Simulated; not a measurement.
# TePb (Fm-3m): a many-body input that goes wrong, and its mend

Aim: the G0W0 gap of TePb (Fm-3m). The first input has a fault.

Main program and level: unnamed code; G0W0 on PBE, plane waves, PAW.

## 1. The starting structure

It takes space group Fm-3m (No. 225, cubic). The conventional cell has a = 6.462 Å, b = 6.462 Å, c = 6.462 Å, α = 90.00°, β = 90.00°, γ = 90.00°. Te has 6 Pb at 3.23 Å nearest. Pb has 6 Te at 3.23 Å nearest. Farther neighbours and most contacts between anions are not listed.

The cell and positions come from the Crystallography Open Database and are kept as given unless a step says otherwise. Spin-orbit coupling is left out unless a step names it. The default PAW set here is soft_2. Its files were made with PBE.

## 2. First try

input.yaml reads:

```yaml
crystal:
  lattice:
    - [0.0, 3.231, 3.231]
    - [3.231, 0.0, 3.231]
    - [3.231, 3.231, 0.0]
  atoms:
    - { symbol: Te, position: [0.5, 0.5, 0.5] }
    - { symbol: Pb, position: [0.0, 0.0, 0.0] }
kpoints:
  mp_grid: { grid: [4, 4, 4] }
hamiltonian:
  xc: pbe
scf:
  occupations: { method: fixed }
gw:
  n_empty_bands: 4
  ecut_chi: 40
  qp_bands: [v2, c2]
  qp_kpoints: band_edges
  screening: { model: contour_deformation }
```

Run with:

```
> dft run input.yaml --threads 3 --pin off --max-ram 92160MiB --backend cuda --events-out ev --progress --plain --runs-dir out --devices 1 --max-vram 13GiB
```

Numbers of over 12 decimals in the logs are rounded to 6 here.

The program printed:

```text
GPUs: using 1 of 1 available (devices: 1).
Engine: dft, x86_64-unknown-linux-gnu
Pseudopotentials: kind: paw
Pseudopotential: Te, paw, valence charge 16, recommended cutoff 420 eV (normal), Te.paw
Pseudopotential: Pb, paw, valence charge 14, recommended cutoff 420 eV (normal), Pb.paw
Functional definition: PBE
  parameter kappa = 0.804
  parameter beta = 0.066725
  exchange = pbe_x(kappa = kappa, mu = beta*pi^2/3)
  correlation = pbe_c(beta = beta)
device memory: the entry about to start is reckoned to put 1.0 GiB on a device that reports 49.9 GiB free (of which the cap on the GPU budget leaves the run 13.0 GiB)
GPU FFT provider: cuFFT
GPU libraries: cuBLAS 13.8.2, cuFFT 12.4.0, cuSOLVER 12.3.4
Crystal: 2 atoms, lattice volume = 67.459 Å³
Basis set: ecut = 420 eV, 1363 PW (Γ)
Bands: 19, of which v1, the nominal top of the filled ones, is band 15 counted from 1 (14 counted from 0)
Symmetry: 48 space group operations
Space group: Fm-3m (ITA 225), of the structure as read, at distance tolerance 4.1e-5 Å
k-points: 8 of 64
Non-local potential: Te, projectors of the file, l = 0: 2, l = 1: 2, l = 2: 2, l = 3: 2
Non-local potential: Pb, projectors of the file, l = 0: 2, l = 1: 2, l = 2: 2, l = 3: 2
PAW form: soft (Blöchl's): semilocal exchange-correlation on the pseudo side does not see the compensation charge
PAW one-centre angular grid: Te, 590 points (default); XC on 64 Gauss nodes
PAW one-centre angular grid: Pb, 590 points (default); XC on 64 Gauss nodes
Initial density: superposition of atomic densities (neutral atoms: chi_scale 0, normalization atom), corrected by the library's trained network
Initial wavefunctions: pseudopotential atomic-orbital guess
GPU buffer pool allocated for 32768 grid points (all kernels)
GPU transforms: local potential and band sums: pruned to the plane-wave sphere, on 30×32×32
Functional: x = pbe(κ = 0.804, μ = 0.219515), c = pbe(β = 0.066725)
SCF iter   1: F=—  HF=-18887.158629 eV  |F-HF|=—  |Δ(HF+E_count)|=         —  Δρ=5.73e-4  dr2=2.01e-4  ethr=1.77e-3  ⟨swp⟩=4.9  Hψ=637  notcnv=0  defer=13
preconditioner: auto → none  [insulator: Δε(μ)=0.728 eV  Ē_g=14.751 eV  n_scr=14 (ndim 8)  ℏωp=20.2 eV  f_vac=0.014  ε∞_Penn≈2.9]
SCF iter   2: F=—  HF=-18887.156821 eV  |F-HF|=—  |Δ(HF+E_count)|=   1.81e-3  Δρ=3.95e-4  dr2=9.84e-5  ethr=6.71e-7  ⟨swp⟩=3.0  Hψ=404  notcnv=0  defer=13
SCF iter   3: F=—  HF=-18887.156834 eV  |F-HF|=—  |Δ(HF+E_count)|=   1.27e-5  Δρ=1.46e-4  dr2=1.11e-5  ethr=3.28e-7  ⟨swp⟩=2.0  Hψ=224  notcnv=0  defer=11
SCF iter   4: F=—  HF=-18887.156851 eV  |F-HF|=—  |Δ(HF+E_count)|=   1.70e-5  Δρ=5.26e-5  dr2=1.45e-6  ethr=3.72e-8  ⟨swp⟩=3.0  Hψ=269  notcnv=0  defer=13
SCF iter   5: F=—  HF=-18887.156852 eV  |F-HF|=—  |Δ(HF+E_count)|=   1.24e-6  Δρ=2.67e-5  dr2=6.28e-7  ethr=4.83e-9  ⟨swp⟩=2.6  Hψ=243  notcnv=0  defer=16
SCF iter   6: F=-18887.156852 eV  HF=-18887.156852 eV  |F-HF|=1.14e-7  |Δ(HF+E_count)|=   1.30e-7  Δρ=1.11e-5  dr2=9.07e-8  ethr=3.33e-10  ⟨swp⟩=5.1  Hψ=730  notcnv=0
SCF 1 converged in 6 iterations: F = -18887.156852 eV  dr2 = 9.07e-8
[...]
device memory: the entry about to start is reckoned to put 1.4 GiB on a device that reports 49.9 GiB free (of which the cap on the GPU budget leaves the run 13.0 GiB)
NSCF: frozen V_eff on 8 k-points
[...]
device memory: the entry about to start is reckoned to put 1.0 GiB on a device that reports 49.9 GiB free (of which the cap on the GPU budget leaves the run 13.0 GiB)
NSCF: frozen V_eff on 8 k-points
G₀W₀ screening: q 1/8
[... further progress lines ...]
device memory: the entry about to start is reckoned to put 0.3 GiB on a device that reports 49.8 GiB free (of which the cap on the GPU budget leaves the run 13.0 GiB)
NSCF: frozen V_eff on 1 k-points
SCF converged after 6 iterations
Free energy (F): -18887.156852 eV
Harris-Foulkes:  -18887.156852 eV  (|F-HF|=1.14e-7)
Internal energy: -18887.156852 eV  (E = F + TS)
E sigma→0 (E₀):  -18887.156852 eV
Fermi energy:    8.702420 eV
--- Per-component energies (eV) ---
  E_band       = -316.612239
  E_kinetic    = 468.336499
  E_local      = -2385.269244  (includes V_loc(G=0)·N_el)
  E_nonlocal   = 39.828284
  E_hartree    = 1254.958915
  E_xc         = -345.567449
  E_vxc        = -237.115506  (∫ρ·V_xc dr)
  E_paw        = -15066.524547  (= ΣΔE_a)
  E_vpaw       = -712.291635  (= ΣTr[D̂ρ^β])
  E_aug_tail   = -0.000145  (compensation charges beyond the density's cutoff)
  E_ewald      = -2852.919164
  E_smearing   = -0.000000  (= −TS)
  E_closure    = 0.000000  (closes the sum)
  Σ components = -18887.156852   (vs F -18887.156852, Δ=0.00e0)
--- Band table (eV; the first three rows and the last of 8) ---
  k-point 0: bands = [... 11 lower, 3.1081, 7.3493, 7.3493, 7.3493, 12.7761, 12.7761, 12.7761, 14.5178]
  k-point 1: bands = [... 11 lower, 1.6917, 7.5128, 7.5128, 8.0447, 10.8218, 11.1516, 11.1516, 14.6605]
  k-point 2: bands = [... 11 lower, 0.1200, 7.8071, 7.8071, 8.7024, 9.4321, 9.9715, 9.9715, 17.0765]
  k-point 7: bands = [... 11 lower, 0.7258, 4.9120, 4.9120, 8.3396, 10.3712, 13.9228, 13.9228, 15.5501]
--- G₀W₀: contour deformation, 6 samples at zero and on the imaginary axis and 1 off it, 64 q-points, 4 empty bands' worth ---
  eigenvalues of the whole cell's RPA ε∞ on this k-mesh (on a slab, of 1 + 4πα/V) = 38.6324, 38.6324, 38.6324; static W/v taken at q = 0 is 0.025885
  bands read: the sum over 19 bands ends inside a degenerate multiplet in 2 slots, whose members it reads at an even weight; the widest, k=0: bands 19 to 21 (counted from 1) at 1/3 each
  gw.qp_kpoints: band_edges: 3 of 8 stored k-points solved, in 1 pass; an edge of the gap read off the rows below is read off those points alone
    valence top: of the k-points left out ik 1 came nearest to being solved in a further pass, in band 15 (counted from 1, as in the quasiparticle table): it holds the edge there only if its correction is more favourable than any solved in that band by at least 0.658 eV; those differ by 0.151 eV
    conduction bottom: of the k-points left out ik 1 came nearest to being solved in a further pass, in band 16 (counted from 1, as in the quasiparticle table): it holds the edge there only if its correction is more favourable than any solved in that band by at least 1.390 eV; those differ by 0.202 eV
    ik  band        ε_KS         Σx   Σc(E_QP)       V_xc       Z   E_QP_lin       E_QP  E_QP is
     2    14      7.8071   -15.6667     2.6615   -13.7664  0.7468     8.5547     8.5683  root
     2    15      8.7024   -15.4124     1.9309   -14.5302  0.7720     9.7347     9.7511  root
     2    16      9.4321    -8.0441    -2.1338   -11.3153  0.7845    10.5887    10.5696  root
     2    17      9.9715    -8.4711    -2.0054   -11.6870  0.7796    11.2119    11.1820  root
     5    14      7.6159   -15.1905     2.5799   -13.3492  0.7435     8.3411     8.3546  root
     5    15      8.0764   -14.5116     1.9639   -13.4450  0.7612     8.9581     8.9737  root
     5    16     10.3778    -9.5562    -2.0089   -12.9047  0.7746    11.7415    11.7174  root
     5    17     10.4826    -9.2081    -2.0300   -12.5130  0.7711    11.8018    11.7575  root
     7    14      4.9120   -14.5507     3.6831   -11.3363  0.6687     5.3737     5.3807  root
     7    15      8.3396   -15.7510     2.3215   -14.3615  0.7610     9.2558     9.2716  root
     7    16     10.3712    -8.7103    -2.2165   -12.2213  0.7745    11.7106    11.6657  root
     7    17     13.9228    -7.2188    -2.9597   -11.7456  0.7565    15.5131    15.4899  root
```

Wall time 7.4 s (1 × NVIDIA H100 80GB HBM3 (shared by 6 runs) with 3 threads of AMD EPYC 7R13 (Zen 3), shared host); peak memory 1 GiB; 5.5 s of CPU time.

Reading the cycles: dr2 is the Hartree energy of the density residual (eV), the measure of convergence; HF is the Harris–Foulkes estimate of the energy, which meets the free energy F at convergence.

**What went wrong?**

The run ended normally, though the input holds a fault or crude settings.

The fault: four empty bands in G0W0. The sums over empty states are cut off almost at the gap, so screening and correlation are far from complete.

It printed a gap of 0.82 eV, which is an artefact of the settings.

## 3. A better input

Now the one-shot GW correction: screening in the RPA, then the self-energy of the levels asked for.

Changes to input.yaml since step 2:

```diff
@@ -15,4 +15,4 @@
 gw:
-  n_empty_bands: 4
-  ecut_chi: 40
+  n_empty_bands: 201
+  ecut_chi: 120
   qp_bands: [v2, c2]
```

The program printed:

```text
GPUs: using 1 of 1 available (devices: 1).
[...]
GPU FFT provider: cuFFT
GPU libraries: cuBLAS 13.8.2, cuFFT 12.4.0, cuSOLVER 12.3.4
Crystal: 2 atoms, lattice volume = 67.459 Å³
Basis set: ecut = 420 eV, 1363 PW (Γ)
Bands: 19, of which v1, the nominal top of the filled ones, is band 15 counted from 1 (14 counted from 0)
[... 1 set-up line as in the run before ...]
[...]
k-points: 8 of 64
[...]
GPU buffer pool allocated for 32768 grid points (all kernels)
[...]
SCF iter   1: F=—  HF=-18887.158629 eV  |F-HF|=—  |Δ(HF+E_count)|=         —  Δρ=5.73e-4  dr2=2.01e-4  ethr=1.77e-3  ⟨swp⟩=4.9  Hψ=637  notcnv=0  defer=13
[...]
SCF iter   6: F=-18887.156852 eV  HF=-18887.156852 eV  |F-HF|=1.14e-7  |Δ(HF+E_count)|=   1.30e-7  Δρ=1.11e-5  dr2=9.07e-8  ethr=3.33e-10  ⟨swp⟩=5.1  Hψ=730  notcnv=0
SCF 1 converged in 6 iterations: F = -18887.156852 eV  dr2 = 9.07e-8
[...]
2    14      7.8071   -15.6667     1.4591   -13.7664  0.7371     7.3599     7.3660  root
     2    15      8.7024   -15.4124     0.5389   -14.5302  0.7579     8.3566     8.3591  root
     2    16      9.4321    -8.0441    -3.4093   -11.3153  0.7726     9.2944     9.2941  root
     2    17      9.9715    -8.4711    -3.3368   -11.6870  0.7655     9.8509     9.8506  root
     5    14      7.6159   -15.1905     1.4074   -13.3492  0.7353     7.1758     7.1822  root
     5    15      8.0764   -14.5116     0.6981   -13.4450  0.7513     7.7045     7.7079  root
     5    16     10.3778    -9.5562    -3.4398   -12.9047  0.7597    10.2868    10.2865  root
     5    17     10.4826    -9.2081    -3.3980   -12.5130  0.7573    10.3897    10.3894  root
     7    14      4.9120   -14.5507     2.8128   -11.3363  0.6764     4.5007     4.5104  root
     7    15      8.3396   -15.7510     1.0010   -14.3615  0.7477     7.9475     7.9511  root
     7    16     10.3712    -8.7103    -3.5852   -12.2213  0.7613    10.2971    10.2969  root
     7    17     13.9228    -7.2188    -4.6524   -11.7456  0.7332    13.7975    13.7971  root
[key lines of the parts left out:]
SCF converged after 6 iterations
Free energy (F): -18887.156852 eV
Fermi energy:    8.702420 eV
```

The job ended after 6 s (1 × NVIDIA H100 80GB HBM3 (shared by 6 runs) with 3 threads; peak memory 1.1 GiB; 10 s of CPU time).

This step gave:

```
bands summed                                 : 216
RPA ε∞ on this mesh (eigenvalues)            : 39.10, 39.10, 39.10
plane waves in the screening matrix          : 181
q-points in the mesh                         : 64
G0W0 gap on the mesh                         : 0.9349 eV
k of the valence top                         : 0, 0, -0.5
k of the conduction bottom                   : 0, 0, -0.5
starting gap on the mesh                     : 0.7297 eV
Z at the valence top                         : 0.7579
Z at the conduction bottom                   : 0.7726
least direct G0W0 gap on the computed points : 0.9349 eV
```

The gap on the mesh goes from 0.73 eV to 0.93 eV, a correction of +0.21 eV. Between the two edge states, bare exchange in place of the xc potential would open the gap by 4.15 eV, and correlation takes back 3.95 eV.

## 4. Summary of results

* first try: converged after 7.4 s
* better run: G0W0 gap on the mesh 0.93 eV (4×4×4 mesh, 201 empty bands, screening to 120 eV)

What this shows: The second run differs in: empty bands and screening cutoff (eV). Bands and cutoff are finite, so the gap is not at the basis limit. The miss can reach some tenths of an eV and take either sign; the mesh is an error of its own. The 4×4×4 mesh is coarse for this cell (its supercell is 18 Å along the shortest edge). The RPA ε∞ on it, from the PBE start, is 39.10; such meshes misread the long-range screening, most where the gap is narrow. Where an edge is built on 6p states of lead, bismuth or thallium, scalar-relativistic gaps usually stand too wide, by a few tenths to over one eV. With atoms this heavy and so narrow a gap, spin-orbit coupling can invert the bands. These scalar-relativistic gaps are then model values, not to be set against experiment, and a spin-orbit change taken from DFT can't simply be added. The RPA ε∞ on this mesh reaches over 25; with a narrow direct gap a coarse mesh can overstate it, and the correction is then too small.

[Paths, hosts, dates, memory and timing lines, banners, echoed tables and standing remarks are left out of the program output.]

[Logs are printed without paths, hosts, clocks, repeated set-up lines and the standing remarks that a program may print on its own settings, such as how far it seeks lower states.]

[Runs of the session that timed out or met a known fault of the program may be left out.]

[Cells called generated may have been cut or substituted from an entry of the Crystallography Open Database or the Materials Project.]

[Hosts, paths, dates, database ids (printed as entryN), source tags and the programs' standing remarks are cut or masked in the printed files.]
